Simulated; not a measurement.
# The (100) face of fcc Al (6-atom slab): surface electronic structure

Wanted: the bands by layer, the work function or ionisation potential, and valence spectra of the (100) face of fcc Al (6-atom slab).

What experiments report for this system:
- Work function, clean Al(100): 4.41 eV (quoted literature experimental value). Quoted in “Microstructure, Corrosion and Mechanical Properties of TiC Particles/Al-5Mg Composite Fillers for Tungsten Arc Welding of 5083 Aluminum Alloy”, 2019, pmc:6766326.
- Band energy, surface-state band bottom at Gamma-bar, energy below Fermi level: 2.76 eV (angle-resolved UPS (He I); sputtered and annealed clean single-crystal surface; Band bottom from a parabolic fit to the photoemission dispersion; Table II credits the experimental values to ref. 10). Quoted in “Theoretical analysis of the electronic structure of the stable and metastable c(2x2) phases of Na on Al(001): Comparison with angle-resolved ultra-violet photoemission spectra”, 1998, arxiv:cond-mat/9808012.

Method: DFT, PBEsol, plane-wave PAW, default files, scalar-relativistic.

Most raw output is cut from this account.

### Step 1. Set-up

It takes space group Fm-3m (No. 225, cubic). The conventional cell has a = 4.050 Å, b = 4.050 Å, c = 4.050 Å, α = 90.00°, β = 90.00°, γ = 90.00°. Al has 12 Al at 2.86 Å nearest.

Structure file:

```cif
data_structure
_symmetry_space_group_name_H-M 'Fm-3m'
_symmetry_Int_Tables_number 225
_cell_length_a 4.0496
_cell_length_b 4.0496
_cell_length_c 4.0496
_cell_angle_alpha 90.000
_cell_angle_beta 90.000
_cell_angle_gamma 90.000
_cell_volume 66.41
loop_
_atom_site_label
_atom_site_type_symbol
_atom_site_symmetry_multiplicity
_atom_site_Wyckoff_symbol
_atom_site_fract_x
_atom_site_fract_y
_atom_site_fract_z
_atom_site_occupancy
Al1 Al 4 a 0.00000 0.00000 0.00000 1
```

### Step 2. The crystal that the slab is cut from

The crystal itself, as given and without relaxation, is the reference for what the surface changes.

Input file input.yaml:

```yaml
crystal:
  lattice:
    - [0.0, 2.024805, 2.024805]
    - [2.024805, 0.0, 2.024805]
    - [2.024805, 2.024805, 0.0]
  atoms:
    - { symbol: Al, position: [0.0, 0.0, 0.0] }
kpoints:
  mp_grid: { grid: [16, 16, 16] }
scf:
  occupations: { method: fermi_dirac, width: 0.05 }
  n_extra_bands: 12
hamiltonian:
  xc: pbesol
  pseudopotentials: { kind: paw }
output:
  forces: true
  stress: true
  efg: { contact_densities: true }
  dos:
    projected: true
    de: 0.05
    e_range: [-30, 12]
    nscf_kmesh: { grid: [24, 24, 24] }
```

Command:

```bash
$ dft run input.yaml --threads 2 --pin off --max-ram 4096MiB --backend cpu --events-out ev --progress --plain --runs-dir out
```

It took 2.7 s on 2 threads of Arm Neoverse V1, shared host; peak memory 0.29 GiB.

This step gave:

```yaml
free_energy: -524.5523 eV
energy_at_zero_smearing: -524.5511 eV
smearing_term_ts: 0.002393 eV
fermi_energy: 7.856 eV
symmetry_operations: 48
pressure: -2.032 GPa
zero_of_energy: Fermi level
share_of_occupied_states_in_no_projected_shell: 0.0145 of the occupied states in the window
dos_at_the_fermi_level: 0.397 states/eV/cell
```

The DOS has structure finer than the step of the table below, so its rows give means over 1 eV, whole bins alone (the curve runs from -12.6 to 11.9 eV). Peaks (eV: height): Al 3p -2.8: 0.281, 5.6: 0.423; Al 3s -3.5: 0.106, -1.0: 0.123, 0.1: 0.140.

The DOS by E, zero at the Fermi level; means over each step; values in states/eV/cell:

```
E (eV)   total    Al 3p   Al 3s
   -12       0        0       0
   -11  0.0336  0.00993  0.0236
   -10   0.120   0.0636  0.0562
    -9   0.170    0.107  0.0620
    -8   0.209    0.139  0.0686
    -7   0.243    0.165  0.0768
    -6   0.274    0.187  0.0851
    -5   0.311    0.219  0.0900
    -4   0.326    0.232  0.0909
    -3   0.376    0.267   0.104
    -2   0.352    0.251  0.0946
    -1   0.394    0.266   0.113
     0   0.399    0.255   0.121
     1   0.427    0.269   0.126
     2   0.448    0.274   0.131
     3   0.472    0.287   0.128
     4   0.499    0.307   0.119
     5   0.543    0.349   0.106
     6   0.580    0.396  0.0861
     7   0.538    0.341  0.0653
     8   0.534    0.285  0.0493
     9   0.540    0.227  0.0389
    10   0.566    0.175  0.0355
    11   0.634    0.163  0.0335
```

The spectra weight each projected shell by its atomic cross section (Dirac–Hartree–Slater) and angular factor, for linear light with the analyser at 10° from the polarisation. Broadening, on top of any smearing of the DOS itself: a Gaussian of 0.6 eV and a Lorentzian of 0.1 eV plus 0.05 times the binding energy (full widths), Fermi edge at 20 K. Curves are cut 10 eV under the photon energy, above any shell that the free atom's threshold puts out of reach, or at the lower edge of the window: 11.2 eV at 21.2 eV, 12.6 eV at 60 eV, 12.6 eV at 1486.7 eV, 12.6 eV at 2150 eV and 12.6 eV at 8047.8 eV. Dipole terms alone, which is rough above 3 keV; no background, satellites or final-state effects.

Share of each shell in the spectrum's area (%), by photon energy:

```
shell  21.2 eV  60 eV  1486.7 eV  2150 eV  8047.8 eV
Al 3s     79.2   42.2       85.9     90.4       97.8
Al 3p     20.8   57.8       14.1      9.6        2.2
```

Cross sections used, in Mb an electron:

```
shell  21.2 eV  60 eV  1486.7 eV  2150 eV  8047.8 eV
Al 3s     0.15   0.11     3.5e-4   1.4e-4     4.3e-6
Al 3p    0.070  0.084     4.0e-5   1.2e-5     1.0e-7
```

At the Fermi level the DOS is 0.40 states/eV a cell, and on the broadened curves Al 3p holds 63 % of the total there.

### Step 3. Relaxing the atoms

System of this step: Al. The cell holds 6 atoms: 6 Al. Its edges and angles: a = 2.864 Å, b = 4.050 Å, c = 24.124 Å, α = 90.0°, β = 90.0°, γ = 135.0°. It derives from Al. How the cell was made: stoichiometric; both faces alike. Regions: L1, 1 atom (1 Al); L2, 1 atom (1 Al); L3, 1 atom (1 Al); mid, 1 atom (1 Al); rest, 2 atoms (2 Al). Vacuum lies along c.

The cut or typed positions aren't at rest, and spectra shift with geometry, so the relaxation comes first. 2 atoms are held to stand for the bulk.

Input file input.yaml:

```yaml
crystal:
  lattice:
    - [2.8635066922, 0.0, 0.0]
    - [-2.8635066922, 2.8635066922, 0.0]
    - [0.0, 0.0, 24.124025]
  atoms:
    - { symbol: Al, position: [1.0, 1.0, 0.709832833] }
    - { symbol: Al, position: [1.0, 0.5, 0.6258997] }
    - { symbol: Al, position: [1.0, 1.0, 0.541966567] }
    - { symbol: Al, position: [1.0, 0.5, 0.458033433] }
    - { symbol: Al, position: [1.0, 1.0, 0.3741003] }
    - { symbol: Al, position: [1.0, 0.5, 0.290167167] }
kpoints:
  mp_grid: { grid: [14, 14, 1] }
scf:
  occupations: { method: fermi_dirac, width: 0.05 }
  n_extra_bands: 8
hamiltonian:
  xc: pbesol
  pseudopotentials: { kind: paw }
output:
  forces: true
  write_potential: true
  volumetric_format: []
relax:
  f_tol: 0.03
  max_steps: 45
  constraints: [{ sites: [2, 3] }]
```

Elapsed: 8.1 s, on 2 threads; peak memory 0.47 GiB.

Step by step:

```
step  energy less that of the first step (eV)  largest force component (eV/Å)
   1                                   0.0000                          0.0706
   2                                  -0.0022                          0.0144
```

Forces are held to the 16 operations that the run works with; a distortion that breaks them can't arise in this run.

The atoms that moved most (Å):

```
atom     dx     dy      dz  length
 Al5  0.000  0.000   0.033   0.033
 Al2  0.000  0.000  -0.033   0.033
 Al6  0.000  0.000   0.032   0.032
 Al1  0.000  0.000  -0.032   0.032
```

The relaxed structure:

```xyz
6
Lattice="2.8635 0.0000 0.0000 -2.8635 2.8635 0.0000 0.0000 0.0000 24.1240" Properties=species:S:1:pos:R:3
Al    0.0000    2.8635   17.0924
Al    1.4318    1.4318   15.0661
Al    0.0000    2.8635   13.0744
Al    1.4318    1.4318   11.0496
Al    0.0000    2.8635    9.0579
Al    1.4318    1.4318    7.0316
```

This step gave:

```
free energy               : -3146.1484 eV
energy at zero smearing   : -3146.1347 eV
smearing term TS          : 0.02741 eV
Fermi energy              : 1.835 eV
symmetry operations       : 16
work function, upper face : 4.319 eV
work function, lower face : 4.319 eV
```

The relaxation ends 0.4 meV an atom lower, with a largest force component of 0.014 eV/Å on the free atoms.

### Step 4. Bands by layer

This is the main run. States are solved along the surface zone's path and weighed by where they lie along the normal, since photoemission sees the top layers.

Input file input.yaml:

```yaml
crystal:
  lattice:
    - [2.8635066922, 0.0, 0.0]
    - [-2.8635066922, 2.8635066922, 0.0]
    - [0.0, 0.0, 24.124025]
  atoms:
    - { symbol: Al, position: [1.0, 1.0, 0.7085210154] }
    - { symbol: Al, position: [1.0, 0.5, 0.624526187] }
    - { symbol: Al, position: [1.0, 1.0, 0.541966567] }
    - { symbol: Al, position: [1.0, 0.5, 0.458033433] }
    - { symbol: Al, position: [1.0, 1.0, 0.375473813] }
    - { symbol: Al, position: [1.0, 0.5, 0.2914789846] }
kpoints:
  mp_grid: { grid: [18, 18, 1] }
scf:
  occupations: { method: fermi_dirac, width: 0.05 }
  n_extra_bands: 8
hamiltonian:
  xc: pbesol
  pseudopotentials: { kind: paw }
output:
  forces: true
  write_potential: true
  volumetric_format: []
  efg: { contact_densities: true }
  dos:
    projected: true
    de: 0.05
    e_range: [-30, 12]
    method: { smearing: { sigma: 0.15, scheme: gaussian } }
  eigenstates:
    kpoints:
      - [0.5, 0.0, 0.0]
      - [0.45833333, 0.0, 0.0]
      - [0.41666667, 0.0, 0.0]
      - [0.375, 0.0, 0.0]
      - [0.33333333, 0.0, 0.0]
      - [0.29166667, 0.0, 0.0]
      # [... 29 more points ...]
      - [0.05555556, 0.05555556, 0.0]
      - [0.02777778, 0.02777778, 0.0]
    e_range: [-8.0, 4.0]
    unfold:
      supercell_matrix: [[1, 0, 0], [0, 1, 0], [0, 0, 1]]
      layers:
        axis: 3
        edges: [0.124357, 0.416067, 0.43705, 0.56295, 0.583933, 0.875643]
```

The job ended after 10 s (2 threads; peak memory 0.53 GiB; 20 s of CPU time).

Numbers from this step:

- free energy: -3146.1705 eV
- energy at zero smearing: -3146.1608 eV
- smearing term TS: 0.01947 eV
- Fermi energy: 1.839 eV
- share of occupied states in no projected shell: 0.0148 of the occupied states in the window
- DOS at the Fermi level: 2.433 states/eV/cell
- work function, upper face: 4.325 eV
- work function, lower face: 4.325 eV

A(k,E), total over k along the path and E. Zero: Fermi level.

Ten even steps from '0' (0.0 eV⁻¹) to '9' (6.4 eV⁻¹), each cell a mean:
```
332334000020000012340240001100
234232100300002454203031003000
133531132112330122221012321123
953410000212121126111210002221
124340000000101232001110000011
443330000031101111123200000311
843200000053001022301310000420
622312000101340202131210001013
353000211121012133012202121210
422010021002102342321100210121
521101000031111311213110000311
120001100201240000112011002013
110010222002223212332002220022
022000000013013320220100000120
000110000000422200121000000013
010102000010231001140010000102
003111100202215121321011002021
001000222001561101111101220115
001220000000131001100000000002
000001000012332322012110000123
001201000200002121001010002000
000010223112100100002202230121
```
Columns: k along the path (Å⁻¹) from 0 to 6.20 (not evenly spaced); rows upwards: E (eV) from -7.7 to 1.82.

A(k,E), top over k along the path and E. Zero: Fermi level.

Ten even steps from '0' (0.00 eV⁻¹) to '9' (2.21 eV⁻¹), each cell a mean:
```
332324000020001012340240001100
234232100400002464203021003000
133530233112330122221002331123
953400000112122126111210001121
124330000000101332001100000011
442330000031102111123200000311
943200000043011022301310000420
412212000101340202121210002014
353000212121012133012202121310
411020021002102342321100210121
321102000021101311213110000211
120001100202240000112011002023
000010233102213202432002330032
021000000012013320220100000120
000110000000422100121000000013
010102000010231001240010000102
003111100202114121311011002021
001000232001561102121101320116
001210000000122002100000000001
000001000012222331012110000122
000201000200001110001010002000
000010223112100000001202230120
```
Columns: k along the path (Å⁻¹) from 0 to 6.20 (not evenly spaced); rows upwards: E (eV) from -7.7 to 1.82.

A(k,E), middle over k along the path and E. Zero: Fermi level.

Ten even steps from '0' (0.00 eV⁻¹) to '9' (1.54 eV⁻¹), each cell a mean:
```
211333000020000011430230001100
255132100200001233202041002000
143332133112220131111012331122
951510000321011115111200003210
113340000000101233000120000001
435330000011101122123100000111
864200000063001022302200000620
931411000101340101120300001013
234100101011012124012101010100
233010010002102351321000100031
941101000031101322224110000311
120000100101230000011010001012
210000122002213211344001220022
012000000014013220410100000140
000010000000331400231000000013
030002000010231002140010000102
002101100202316132340011001032
002000122001332200102001220013
001210000000241000200000000003
000001000012462113032110000124
002100000100004342000010001000
000020122012300210003202220122
```
Columns: k along the path (Å⁻¹) from 0 to 6.20 (not evenly spaced); rows upwards: E (eV) from -7.7 to 1.82.

Peaks of A(k,E) at the labelled points: for each region the eleven nearest the zero at most, each over 6 % of that point's highest, and the highest may be left out; weight and spread sum the levels within three half widths or 0.3 eV, so near peaks share levels. Peaks of the spectral function, the first 40 of 93 rows:

```
point  weight on  E (eV)  A (1/eV)  weight near the peak  rms spread of levels (eV)
(½,0)      total   -2.74     12.86                     2                          0
(½,0)      total   -2.12     12.47                     2                          0
(½,0)      total   -1.44     13.11                     2                          0
(½,0)      total   -1.08     13.08                     4                      0.134
(½,0)      total    -0.8     13.26                     4                      0.134
(½,0)      total    0.26     14.13                     4                      0.067
(½,0)      total    0.38      14.4                     4                      0.067
(½,0)      total    1.78     12.77                     2                          0
(½,0)        top   -2.74     2.743                 0.424                          0
(½,0)        top   -2.12     5.093                 0.822                          0
(½,0)        top   -1.44     2.907                 0.435                          0
(½,0)        top   -1.08     4.392                 1.441                      0.134
(½,0)        top    -0.8     5.057                 1.441                      0.134
(½,0)        top    0.26     4.694                 1.375                      0.066
(½,0)        top    0.38     5.126                 1.375                      0.066
(½,0)        top    1.78     4.406                  0.69                          0
(½,0)     middle   -2.74     5.743                 0.899                          0
(½,0)     middle   -2.12     1.121                  0.17                          0
(½,0)     middle   -1.44     5.407                 0.836                          0
(½,0)     middle   -1.08     4.053                 0.865                      0.119
(½,0)     middle    -0.8     1.677                 0.865                      0.119
(½,0)     middle    0.26     3.044                 0.957                      0.066
(½,0)     middle    0.38     3.796                 0.957                      0.066
(½,0)     middle    1.78     1.922                   0.3                          0
    Γ      total   -7.68     6.221                     1                          0
    Γ      total   -5.84     6.367                     1                          0
    Γ      total   -3.66     6.154                     1                          0
    Γ      total   -2.14     6.323                     1                          0
    Γ      total     0.7      6.28                     1                          0
    Γ        top   -7.68     2.053                  0.33                          0
    Γ        top   -5.84     2.306                 0.362                          0
    Γ        top   -3.66     2.364                 0.384                          0
    Γ        top   -2.14     2.407                 0.381                          0
    Γ        top     0.7     2.309                 0.368                          0
    Γ     middle   -7.68     1.179                 0.189                          0
    Γ     middle   -5.84     1.416                 0.222                          0
    Γ     middle   -3.66     1.141                 0.185                          0
    Γ     middle   -2.14     0.877                 0.139                          0
    Γ     middle     0.7     1.582                 0.252                          0
(0,½)      total   -6.46     12.68                     2                          0
```

The DOS has structure finer than the step of the table below, so its rows give means over 0.5 eV, whole bins alone (the curve runs from -12.7 to 1.57 eV). Peaks (eV: height): total -6.33: 1.88, -5.53: 2.22, -3.12: 2.64, -2.42: 2.89, -1.32: 2.87, 0.38: 2.89, 1.07: 3.30; Al 3p -5.53: 1.45, -3.12: 1.74, -2.33: 1.93, -1.23: 1.98, -0.23: 1.91, 0.47: 2.00, 1.07: 2.18; Al 3s -5.53: 0.759, -4.83: 0.671, -3.12: 0.866, -2.42: 0.933, -1.32: 0.819, 0.17: 0.812, 1.07: 0.879.

DOS against E, zero at the Fermi level; means over each step; values in states/eV/cell:

```
E (eV)   total   Al 3p   Al 3s
 -11.5  4.0e-5  5.5e-6  3.4e-5
 -11.0   0.108  0.0229  0.0850
 -10.5   0.377   0.140   0.237
 -10.0   0.662   0.323   0.338
  -9.5   0.720   0.409   0.310
  -9.0   0.951   0.571   0.377
  -8.5    1.00   0.628   0.372
  -8.0    1.11   0.717   0.389
  -7.5    1.41   0.912   0.495
  -7.0    1.40   0.913   0.479
  -6.5    1.50   0.982   0.507
  -6.0    1.38   0.908   0.462
  -5.5    1.95    1.27   0.666
  -5.0    1.74    1.14   0.581
  -4.5    1.85    1.21   0.624
  -4.0    1.84    1.24   0.586
  -3.5    2.11    1.35   0.727
  -3.0    2.32    1.55   0.733
  -2.5    2.40    1.60   0.750
  -2.0    2.32    1.67   0.603
  -1.5    2.49    1.74   0.690
  -1.0    2.70    1.86   0.754
  -0.5    2.38    1.70   0.598
   0.0    2.56    1.74   0.697
   0.5    2.68    1.84   0.700
   1.0    2.94    1.93   0.801
```

(Part 1 of 3 ends here.)

[Logs are printed without paths, hosts, clocks, repeated set-up lines and the standing remarks that a program may print on its own settings, such as how far it seeks lower states.]

[Hosts, paths, dates, database ids (printed as entryN), source tags and the programs' standing remarks are cut or masked in the printed files.]

[Maps of the electrostatic potential energy from the program leave out the sawtooth potential of an applied field or a dipole correction, so their vacuum need not be flat; work functions include it.]
